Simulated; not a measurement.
# Ga_C (−1) in a 128-atom cell of C (Fd-3m), part 2 of 2

How does the lattice of C (Fd-3m) respond to Ga_C at charge −1, and which states lie at the filling edge? The model is a cell of 128 host atoms with 1 C taken out and 1 Ga put in.

Plane-wave PAW DFT, PBEsol; relaxation and single points of a defect supercell at fixed charge in a uniform background.

So far: The starting structure; Relaxing the atoms, PBEsol.

**3. Levels and charges at this geometry**

Level of this step: plane-wave PAW DFT, PBEsol; single point of a charged defect supercell on the structure relaxed with PBEsol; PAW set soft_1.

Defect states can disperse in a cell of this size, so the energy is taken again at a 2×2×2 shifted mesh, on the relaxed structure. This run also reports how far each state near the gap is spread.

The sampling is now a 2×2×2 shifted mesh.

The input, qm1.point/input.yaml:

```yaml
crystal:
  checkpoint: "../qm1.relax.run"
  host: checkpoint
total_charge: -1
basis:
  ecutwfc: 420
  xc_grid: 2
hamiltonian:
  xc: pbesol
  pseudopotentials: { kind: paw, paw: { folder: soft_1 }, xc_functional: pbe }
kpoints:
  mp_grid: { grid: [2, 2, 2], shift: [0.5, 0.5, 0.5] }
scf:
  occupations: { method: fermi_dirac, width: 0.01 }
  max_iter: 80
output:
  forces: true
  eigenvalues: true
  charged_corrections:
    epsilon: 5.87
    static_epsilon: 5.87
    defect_position: [0.5, 0.5, 0.5]
  eigenstates: { localisation: true }
  populations: true
  band_densities: [{ bands: [v1, v1] }, { bands: [c1, c1] }]
  write_density: true
  write_potential: true
  volumetric_format: npy
checkpoint:
  read: "../qm1.relax.run"
  write: "../qm1.point.run"
  compress: false
  write_wavefunctions: false
  write_every: 100000
```

Command:

```sh
$ dft run input.yaml --threads 4 --pin off --max-ram 7536MiB --backend cpu --events-out ev --progress --plain --runs-dir out
```

Numbers of over 12 decimals in the logs are rounded to 6 here.

Output:

```text
[...]
Warning: at least one further symmetry operation maps every atom of the structure, as the run holds it, onto an atom to within 2.79e-5 (fractional), and is not used: no operation is sought that the atoms, as the run holds them, miss by more than 2.00e-5, [...]
crystal.checkpoint: the structure is that of <dir>, a `relax` run, at its step 6: its result, under pbesol at a charge of -1 e; 128 atoms read, 0 with a starting moment; crystal.structure_sha256 for this input is
[...]
Crystal: 128 atoms, lattice volume = 718.100 Å³
Basis set: ecut = 420 eV, 14163 PW (Γ), exchange–correlation on 144×144×144 points (8 copies of the dense FFT grid, shifted against one another)
Bands: 389, of which v1, the nominal top of the filled ones, is band 261 counted from 1 (260 counted from 0)
Symmetry: 1 space group operations
[...]
k-points: 4 of 8 (time reversal used)
[...]
iter 1 solved again at ethr=4.86e-6 eV; its pass at ethr=3.10e-3 eV (dr2=2.54e-2 eV) is discarded
[...]
SCF iter   7: F=-35047.317471 eV  HF=-35047.317471 eV  |F-HF|=8.95e-10  |Δ(HF+E_count)|=   3.73e-8  Δρ=1.42e-6  dr2=7.67e-9  ethr=1.92e-11  ⟨swp⟩=13.5  Hψ=9296  notcnv=0
SCF 1 converged in 7 iterations: F = -35047.317471 eV  dr2 = 7.67e-9
[...]
SCF converged after 7 iterations
Free energy (F): -35047.317471 eV
[...]
Internal energy: -35047.317471 eV  (E = F + TS)
E sigma→0 (E₀):  -35047.317471 eV
Fermi energy:    16.166377 eV
[...]
--- Forces (eV/Å), atoms counted from 1 ---
  atom   1  C      0.03237247     0.03488360     0.03434086
  atom   2  C     -0.03198950    -0.03441847    -0.03427271
  [... 50 atoms left out ...]
  atom  53  C      0.02919244     0.01233807     0.01527597
  atom  54  C     -0.01510195    -0.00004525    -0.00444494
  [... 6 atoms left out ...]
  atom  61  C     -0.01563416     0.07942809     0.06509367
  [... 16 atoms left out ...]
  atom  78  C      0.00367678    -0.02090021     0.00027539
  [... 4 atoms left out ...]
  atom  83  C      0.01110129     0.01252544     0.03356404
  atom  84  C      0.00707926    -0.00038049    -0.02026773
  atom  85  Ga     0.01898108     0.02254566     0.02366218
  atom  86  C     -0.08108402    -0.08706638    -0.08906009
  [... 4 atoms left out ...]
  atom  91  C      0.06162430     0.08053642    -0.01491664
  [... 1 atom left out ...]
  atom  93  C      0.04109682    -0.03048474     0.04714538
  [... 35 atoms left out ...]
  max |Σ_I F_I| component: 1.77e-5 eV/Å
--- Charged-cell corrections in eV (Makov–Payne, q = -1.000 e, ε = 5.870) ---
[...]
E_corr1          = +0.395605  (monopole, q²α_M/2εL)
[...]
--- Band table (eV) ---
[...]
[... further k-points left out ...]
--- Löwdin populations: 128 sites ---
  site symbol       q [e]
     0      C      3.9922
     1      C      3.9927
  [... 50 atoms left out ...]
    52      C      3.9791
    53      C      4.2769
  [... 6 atoms left out ...]
    60      C      3.9790
  [... 16 atoms left out ...]
    77      C      4.2769
  [... 4 atoms left out ...]
    82      C      3.9791
    83      C      4.2769
    84     Ga     12.3517
    85      C      4.2766
  [... 4 atoms left out ...]
    90      C      3.9790
  [... 1 atom left out ...]
    92      C      3.9788
  [... 35 atoms left out ...]
  spilling = 0.003195 (of n_electrons = 522.000000)
--- Band densities, each state counted as filled ---
  window                                       electrons  max residual (eV)  cut levels
  bands: [v1, v1]                               2.000000             2.0e-9           0
  bands: [c1, c1]                               2.000000             1.2e-4           1
```

Elapsed: 2.5 min, on 4 threads of Arm Neoverse V1, shared host; peak memory 4.9 GiB.

The column dr2 measures how far the density is from self-consistency, as an energy; F and HF (Harris–Foulkes) agree once it is small.

Under PBEsol at a 2×2×2 shifted mesh the largest force component on this structure is 0.09 eV/Å.

From eigenstates.tsv, first k-point; energies on the run's zero. The participation number counts the atoms that a state is spread over, of 128; bands count from 0.

| spin | band | energy (eV) | occupation | participation | largest share on | share |
| --- | --- | --- | --- | --- | --- | --- |
| both | 255 | 12.720 | 2.00 | 107.9 | C86 | 0.03 |
| both | 256 | 13.129 | 2.00 | 94.8 | C54 | 0.05 |
| both | 257 | 13.130 | 2.00 | 94.8 | C84 | 0.04 |
| both | 258 | 14.017 | 2.00 | 9.9 | C86 | 0.27 |
| both | 259 | 14.325 | 2.00 | 13.2 | C54 | 0.22 |
| both | 260 | 14.326 | 2.00 | 13.2 | C84 | 0.18 |
| both | 261 | 18.160 | 0.00 | 114.2 | C31 | 0.01 |
| both | 262 | 18.160 | 0.00 | 114.2 | C83 | 0.01 |
| both | 263 | 18.214 | 0.00 | 114.9 | C43 | 0.02 |
| both | 264 | 18.230 | 0.00 | 118.0 | C71 | 0.01 |
| both | 265 | 18.230 | 0.00 | 118.0 | C118 | 0.01 |

Under PBEsol at the first k-point of a 2×2×2 shifted mesh, the highest filled state is spread over 13 of 128 atoms, and the lowest empty one, 3.83 eV above it, is spread over 114 of 128 atoms.

Löwdin populations of the atoms near the centre, and their excess over far atoms of the same element, which can also hold differences between inequivalent host sites (the log counts sites from 0):

| atom | distance from the centre (Å) | electrons | excess |
| --- | --- | --- | --- |
| Ga85 | 0.00 | 12.352 | - |
| C54 | 1.77 | 4.277 | 0.284 |
| C84 | 1.77 | 4.277 | 0.284 |
| C78 | 1.78 | 4.277 | 0.284 |
| C86 | 1.78 | 4.277 | 0.284 |
| C53 | 2.56 | 3.979 | -0.013 |
| C93 | 2.56 | 3.979 | -0.014 |
| C83 | 2.56 | 3.979 | -0.013 |

Smooth density of the highest filled band in the ac plane at fractional y = 0.500, through the centre, with atoms of C and Ga within 0.45 Å of it.

Ten steps, logarithmic in the rise over the least value, from '0' (0.00 Å⁻³) to '9' (0.15 Å⁻³), each cell a mean:
```
5530000110000232111002100122
4531000110000233100002210002
3432210011000123210002321001
1245542121001212210000232100
0035665222102331111000012211
0013455432000232100000001111
1000014652000244200001000000
1100135542221134410001100000
1111024445655312321000110001
2134313358876641122210111101
2135542237876861113431112221
2213554324665996321342211222
1211232331343698642112321011
0110000232013467764100110000
0000000132102579975200000000
0000000012221268985112210000
0000000001334424663454322111
1000000000122442234565211011
1100000110000353245445641000
0100000010001466313215763100
0000000000000256630014764200
0000000000000125541002564222
2000011000001331211000122355
3200001100000233221011002345
```
Columns run along a (10.1 Å), rows up along c (10.1 Å). Atoms in or near the plane, at fractional coordinates: C at (0.00, 0.00), C at (0.00, 0.25), C at (0.00, 0.50), C at (0.00, 0.75), C at (0.25, 0.00), C at (0.25, 0.25), C at (0.24, 0.50), C at (0.24, 0.75), C at (0.50, 0.00), C at (0.50, 0.24), Ga at (0.50, 0.50), C at (0.50, 0.75), C at (0.75, 0.00), C at (0.75, 0.24) and more.

Smooth density of the lowest empty band in the ac plane at fractional y = 0.500, through the centre, with atoms of C and Ga within 0.45 Å of it.

Ten steps, logarithmic in the rise over the least value, from '0' (0.02 × 1e-2 Å⁻³) to '9' (1.16 × 1e-2 Å⁻³), each cell a mean:
```
8875579998557998766899986568
7764457877556777776677887556
5653346775434446887653577665
6564356677534326887653477777
8555467766535665775676456689
8633468875436777544898643589
8654567786424677634799764579
7666667665443345533577666667
5677777764344323443333577766
5688777775334444554454688776
6566678654323455544677567777
7433368753102665432577633578
8413578766421454443467753579
7545677546653112344335543467
5677777678765302334433443455
6788777789976523544554675567
8787578668865654665677677689
8777789767765776677678767789
8766789987767888777778876679
7655678866776666776666654457
5433466767766435777544443344
5543356778864236887643555566
7654467777754335776666556678
8765688887557876556788865678
```
Columns run along a (10.1 Å), rows up along c (10.1 Å). Atoms in or near the plane, at fractional coordinates: C at (0.00, 0.00), C at (0.00, 0.25), C at (0.00, 0.50), C at (0.00, 0.75), C at (0.25, 0.00), C at (0.25, 0.25), C at (0.24, 0.50), C at (0.24, 0.75), C at (0.50, 0.00), C at (0.50, 0.24), Ga at (0.50, 0.50), C at (0.50, 0.75), C at (0.75, 0.00), C at (0.75, 0.24) and more.

Electrostatic potential energy in the ac plane at fractional y = 0.500, through the centre, with atoms of C and Ga within 0.45 Å of it. With pseudopotentials it is smooth inside the atoms' cores, unlike the true potential.

Ten even steps from '_' (-45 eV) to '@' (14 eV), each cell a mean:
```
__::##@@@@%%==__::##@@@@%%==__::##@@@@%%==__::##@@@@%%==
****%%@@@@@@%%****%%@@@@@@%%****%%@@@@@@%%****%%@@@@@@%%
%%####@@@@@@@@%%####@@@@@@@@%%####@@@@@@@@%%####@@@@@@@@
%%**==**%%%%%%%%**==**@@%%%%%%**==**%%%%%%%%**==**%%%%%%
++##****##++::++##****%%++--==******##++--==##++**##++--
__==%%%%%%==____==%%%%%%**____--##%%%%++____--%%%%%%++__
__::##@@@@%%--..--##@@@@%%==..::##@@@@%%==__::##@@@@%%==
****%%@@@@@@%%####%%@@@@@@@@##**%%@@@@@@%%##**%%@@@@@@%%
%%####@@@@@@@@%%##%%@@@@@@@@@@%%##%%@@@@@@@@####@@@@@@@@
%%++==**%%%%%%##****%%%%%%%%%%%%****%%%%%%%%**==**%%%%%%
++**++**##++--++####%%%%@@@@@@%%%%##%%**--==**++++##++--
__==##%%%%==____==%%@@%%@@@@@@@@%%@@@@**..__--##%%%%++__
__::##@@@@%%--..--%%@@@@%%@@@@@@@@%%@@%%++..::##@@@@%%==
****%%@@@@@@%%****%%@@@@@@%%@@@@%%%%@@@@@@##**%%@@@@@@%%
%%####@@@@@@@@%%####@@@@@@@@@@%%%%@@@@@@@@@@####@@@@@@@@
%%**==**%%%%%%%%**==**@@@@@@@@%%##%%@@@@@@%%**==**%%%%%%
++##++**##++--++##****%%**==++##****%%**==++##++**##++--
__==%%%%%%++____--%%%%%%++____==####%%++____==%%%%%%++__
__::##@@@@%%==..::##@@@@%%--__..##@@@@%%==__..##@@@@%%==
****%%@@@@@@%%****%%@@@@@@%%**++##@@@@@@%%**++##@@@@@@%%
%%####@@@@@@@@%%####@@@@@@@@%%####@@@@@@@@%%####@@@@@@@@
%%**==**%%%%%%%%**==**%%%%%%%%**==**%%%%%%%%**==**%%%%%%
++##++**##++--++##++**%%++--++**++++##++--++##++++##++--
__==%%%%%%++____--%%%%%%++____--%%%%%%++____==%%%%%%++__
```
Columns run along a (10.1 Å; values clipped at the 3rd and 97th percentile), rows up along c (10.1 Å). Atoms in or near the plane, at fractional coordinates: C at (0.00, 0.00), C at (0.00, 0.25), C at (0.00, 0.50), C at (0.00, 0.75), C at (0.25, 0.00), C at (0.25, 0.25), C at (0.24, 0.50), C at (0.24, 0.75), C at (0.50, 0.00), C at (0.50, 0.24), Ga at (0.50, 0.50), C at (0.50, 0.75), C at (0.75, 0.00), C at (0.75, 0.24) and more.

**4. A twin run**

The first relaxation is repeated from undisplaced atoms, with a change in its input.

The input, qm1.try0/input.yaml:

```yaml
crystal:
  lattice:
    - [0.0, 7.10752372, 7.10752372]
    - [7.10752372, 0.0, 7.10752372]
    - [7.10752372, 7.10752372, 0.0]
  atoms:
    - { symbol: C, position: [0.0, 0.0, 0.0] }
    - { symbol: C, position: [0.0625, 0.0625, 0.0625] }
[... 50 atom lines left out ...]
    - { symbol: C, position: [0.25, 0.5, 0.5] }
    - { symbol: C, position: [0.3125, 0.5625, 0.5625] }
    - { symbol: C, position: [0.25, 0.5, 0.75] }
[... 21 atom lines left out ...]
    - { symbol: C, position: [0.5, 0.25, 0.5] }
    - { symbol: C, position: [0.5625, 0.3125, 0.5625] }
    - { symbol: C, position: [0.5, 0.25, 0.75] }
[... 3 atom lines left out ...]
    - { symbol: C, position: [0.5, 0.5, 0.25] }
    - { symbol: C, position: [0.5625, 0.5625, 0.3125] }
    - { symbol: Ga, position: [0.5, 0.5, 0.5] }
    - { symbol: C, position: [0.5625, 0.5625, 0.5625] }
    - { symbol: C, position: [0.5, 0.5, 0.75] }
[... 3 atom lines left out ...]
    - { symbol: C, position: [0.5, 0.75, 0.25] }
[... 36 atom lines left out ...]
    - { symbol: C, position: [0.8125, 0.8125, 0.8125] }
  host:
    repeats: [4, 4, 4]
    atoms:
      - { symbol: C, position: [0.0, 0.0, 0.0] }
      - { symbol: C, position: [0.25, 0.25, 0.25] }
total_charge: -1
basis:
  ecutwfc: 420
  xc_grid: 2
hamiltonian:
  xc: pbesol
  pseudopotentials: { kind: paw, paw: { folder: soft_1 }, xc_functional: pbe }
kpoints:
  mp_grid: { grid: [1, 1, 1], shift: [0.25, 0.25, 0.25] }
scf:
  occupations: { method: fermi_dirac, width: 0.01 }
  max_iter: 80
output:
  forces: true
  charged_corrections:
    epsilon: 5.87
    static_epsilon: 5.87
    defect_position: [0.5, 0.5, 0.5]
relax:
  f_tol: 0.02
  max_steps: 40
  escape_saddle: false
```

Output:

```text
[...]
Crystal: 128 atoms, lattice volume = 718.100 Å³
Basis set: ecut = 420 eV, 14163 PW (Γ), exchange–correlation on 144×144×144 points (8 copies of the dense FFT grid, shifted against one another)
Bands: 389, of which v1, the nominal top of the filled ones, is band 261 counted from 1 (260 counted from 0)
Symmetry: 6 space group operations
k-points: 1
[...]
SCF iter   1: F=—  HF=-35080.361612 eV  |F-HF|=—  |Δ(HF+E_count)|=         —  Δρ=1.44e-1  dr2=1.26e2  ethr=3.10e-3  ⟨swp⟩=6.0  Hψ=1702  notcnv=0  defer=26
[...]
SCF iter   8: F=-35035.385272 eV  HF=-35035.385270 eV  |F-HF|=1.43e-6  |Δ(HF+E_count)|=   2.25e-5  Δρ=2.41e-5  dr2=1.60e-6  ethr=1.92e-9  ⟨swp⟩=4.0  Hψ=1131  notcnv=0
SCF 1 converged in 8 iterations: F = -35035.385272 eV  dr2 = 1.60e-6
[...]
relax step   1: F+E_penalty+E_count = -35035.38527156 eV  Δ(F+E_penalty+E_count) = +0.000e0 eV  max|allowed force component| = 1.031e1 eV/Å  Δτ_max = 0.0000 Å  (8 SCF iters, dr2 threshold 1.00e-5 eV, accepted)
[...]
relax step   2: F+E_penalty+E_count = -35041.66806382 eV  Δ(F+E_penalty+E_count) = -6.283e0 eV  max|allowed force component| = 3.767e0 eV/Å  Δτ_max = 0.1340 Å  (6 SCF iters, dr2 threshold 1.00e-4 eV, accepted)
[...]
relax step   5: F+E_penalty+E_count = -35043.01252128 eV  Δ(F+E_penalty+E_count) = -3.629e-4 eV  max|allowed force component| = 6.001e-3 eV/Å  Δτ_max = 0.0007 Å  (5 SCF iters, accepted)
NSCF: frozen V_eff on 1 k-points
[...]
SCF converged after 5 iterations
Free energy (F): -35043.012521 eV
[...]
Internal energy: -35043.012521 eV  (E = F + TS)
E sigma→0 (E₀):  -35043.012521 eV
Fermi energy:    16.256695 eV
[...]
--- Forces (eV/Å), atoms counted from 1 ---
  atom   1  C      0.00011954     0.00011954     0.00011954
  atom   2  C     -0.00151883    -0.00151883    -0.00151883
  [... 50 atoms left out ...]
  atom  53  C      0.00112333    -0.00011636    -0.00011636
  atom  54  C     -0.00600063     0.00305557     0.00305557
  atom  55  C      0.00107631    -0.00023993    -0.00115184
  [... 5 atoms left out ...]
  atom  61  C      0.00107631    -0.00115184    -0.00023993
  [... 16 atoms left out ...]
  atom  78  C      0.00305557    -0.00600063     0.00305557
  atom  79  C     -0.00023993     0.00107631    -0.00115184
  [... 4 atoms left out ...]
  atom  84  C      0.00305557     0.00305557    -0.00600063
  atom  85  Ga     0.00245409     0.00245409     0.00245409
  atom  86  C     -0.00342976    -0.00342976    -0.00342976
  atom  87  C      0.00021907     0.00021907    -0.00004712
  [... 41 atoms left out ...]
  max |Σ_I F_I| component: 4.76e-7 eV/Å
--- Charged-cell corrections in eV (Makov–Payne, q = -1.000 e, ε = 5.870) ---
[...]
E_corr1          = +0.395605  (monopole, q²α_M/2εL)
[...]
--- Band table (eV) ---
[...]
--- Relaxed structure (5 steps of the walk, 5 accepted, 0 SCFs on fresh bases) ---
  F+E_penalty+E_count = -35043.01252128 eV   max|allowed force component| = 6.001e-3 eV/Å
  atoms:
    - { symbol: C, position: [-3.533288326418729e-5, -3.5332883264187545e-5, -3.533288326418735e-5] }
    - { symbol: C, position: [0.062532, 0.062532, 0.062532] }
    [... 50 atoms left out ...]
    - { symbol: C, position: [0.243975, 0.501546, 0.501546] }
    - { symbol: C, position: [0.283601, 0.572170, 0.572170] }
    - { symbol: C, position: [0.243688, 0.501579, 0.752992] }
    [... 5 atoms left out ...]
    - { symbol: C, position: [0.243688, 0.752992, 0.501579] }
    [... 16 atoms left out ...]
    - { symbol: C, position: [0.572170, 0.283601, 0.572170] }
    - { symbol: C, position: [0.501579, 0.243688, 0.752992] }
    [... 4 atoms left out ...]
    - { symbol: C, position: [0.572170, 0.572170, 0.283601] }
    - { symbol: Ga, position: [0.500002, 0.500002, 0.500002] }
    - { symbol: C, position: [0.572216, 0.572216, 0.572216] }
    - { symbol: C, position: [0.501598, 0.501598, 0.752771] }
    [... 41 atoms left out ...]
```

Wall time 87 s (4 threads); peak memory 1.8 GiB; 5.4 min of CPU time.

The change under test: symmetric start. Keys that steer the run, such as step limits, occupations and the start, can differ too, as the input shows.

Relaxation path:

| step | energy less that of the first step (eV) | largest force component (eV/Å) |
| --- | --- | --- |
| 1 | 0.0000 | 10.3069 |
| 2 | -6.2828 | 3.7667 |
| 3 | -7.5854 | 0.5245 |
| 4 | -7.6269 | 0.0402 |
| 5 | -7.6272 | 0.0060 |

The run keeps the 6 symmetry operations that it works with, so distortions that break them were not tested.

The atoms that moved most (Å):

| atom | dx | dy | dz | length |
| --- | --- | --- | --- | --- |
| C86 | 0.138 | 0.138 | 0.138 | 0.239 |
| C84 | -0.137 | -0.137 | 0.137 | 0.237 |
| C54 | 0.137 | -0.137 | -0.137 | 0.237 |
| C78 | -0.137 | 0.137 | -0.137 | 0.237 |
| C109 | -0.034 | 0.032 | -0.024 | 0.052 |
| C61 | 0.032 | -0.034 | -0.024 | 0.052 |
| C91 | -0.024 | -0.034 | 0.032 | 0.052 |
| C115 | -0.034 | -0.024 | 0.032 | 0.052 |

With the change (symmetric start) the relaxation ends 0.000 eV below the first, level with it.

From the caveats of place-levels on the PBEsol run of this state at a 2×2×2 shifted mesh, each cut to its opening words:

- charge −1: it parts from the run at its places by a charge that spreads by about 1.5 Å along one vector (1.4 Å or more is wide), by its potential at epsilon 5.87, taken [...]

The relaxation ends 60 meV an atom lower, with a largest force component of 0.0060 eV/Å.

**5. Summary of results**

```json
{
 "charge": "−1",
 "total moment": "none, the run has no spin polarisation",
 "energy gained in the first finished relaxation of this state as set up": "15.65 eV, from the randomly displaced start",
 "largest displacement from the ideal sites": "0.24 Å",
 "neighbours of Ga85": "C 1.78, C 1.78, C 1.78, C 1.78, C 2.56, C 2.56, C 2.56, C 2.56, C 2.56, C 2.56, C 2.56, C 2.56, C 2.56, C 2.56 Å",
 "move of Ga85 off its site": "0.00 Å",
 "highest filled state at the first k-point": "spread over 13 of 128 atoms",
 "lowest empty state at the first k-point": "3.83 eV above it, spread over 114 of 128 atoms"
}
```

At charge −1 the cell relaxes by 15.65 eV from its start (a figure that depends in part on that start) in its first finished relaxation; after the last one (PBEsol) atoms stand up to 0.24 Å from the ideal sites; at the first k-point the highest filled state is spread over 13 of 128 atoms and the lowest empty one lies 3.83 eV above it. place-levels (PBEsol) holds charge −1 at 0 μB, and puts (0/−1) at 0.80 eV and (−1/−2) at 4.04 eV (with band filling) above the valence top, with a gap of 4.02 eV. The energy fell by 15.645 eV from the randomly displaced start; against the sites as typed, C86 ends farthest off, by 0.24 Å, once the mean shift is taken out. Against a neutral run at the same places, place-levels reads the difference in charge as wide (1.52 Å where it is widest against the cell, wide from 1.42 Å); the carrier so read can be that of either run. With the change (symmetric start) the relaxation ends 0.000 eV below the first, level with it. What this leaves open: PBEsol makes the gap too small and tends to spread out bound carriers.

[Logs are printed without paths, hosts, clocks, repeated set-up lines and the standing remarks that a program may print on its own settings, such as how far it seeks lower states.]

[Hosts, paths, dates, database ids (printed as entryN), source tags and the programs' standing remarks are cut or masked in the printed files.]

[A defect's name tells the site on which it was built; relaxed atoms can leave that site.]

[For some hosts the program warned that the k-mesh of the response run may be too coarse for force constants and the static dielectric constant; such warnings are not shown here.]
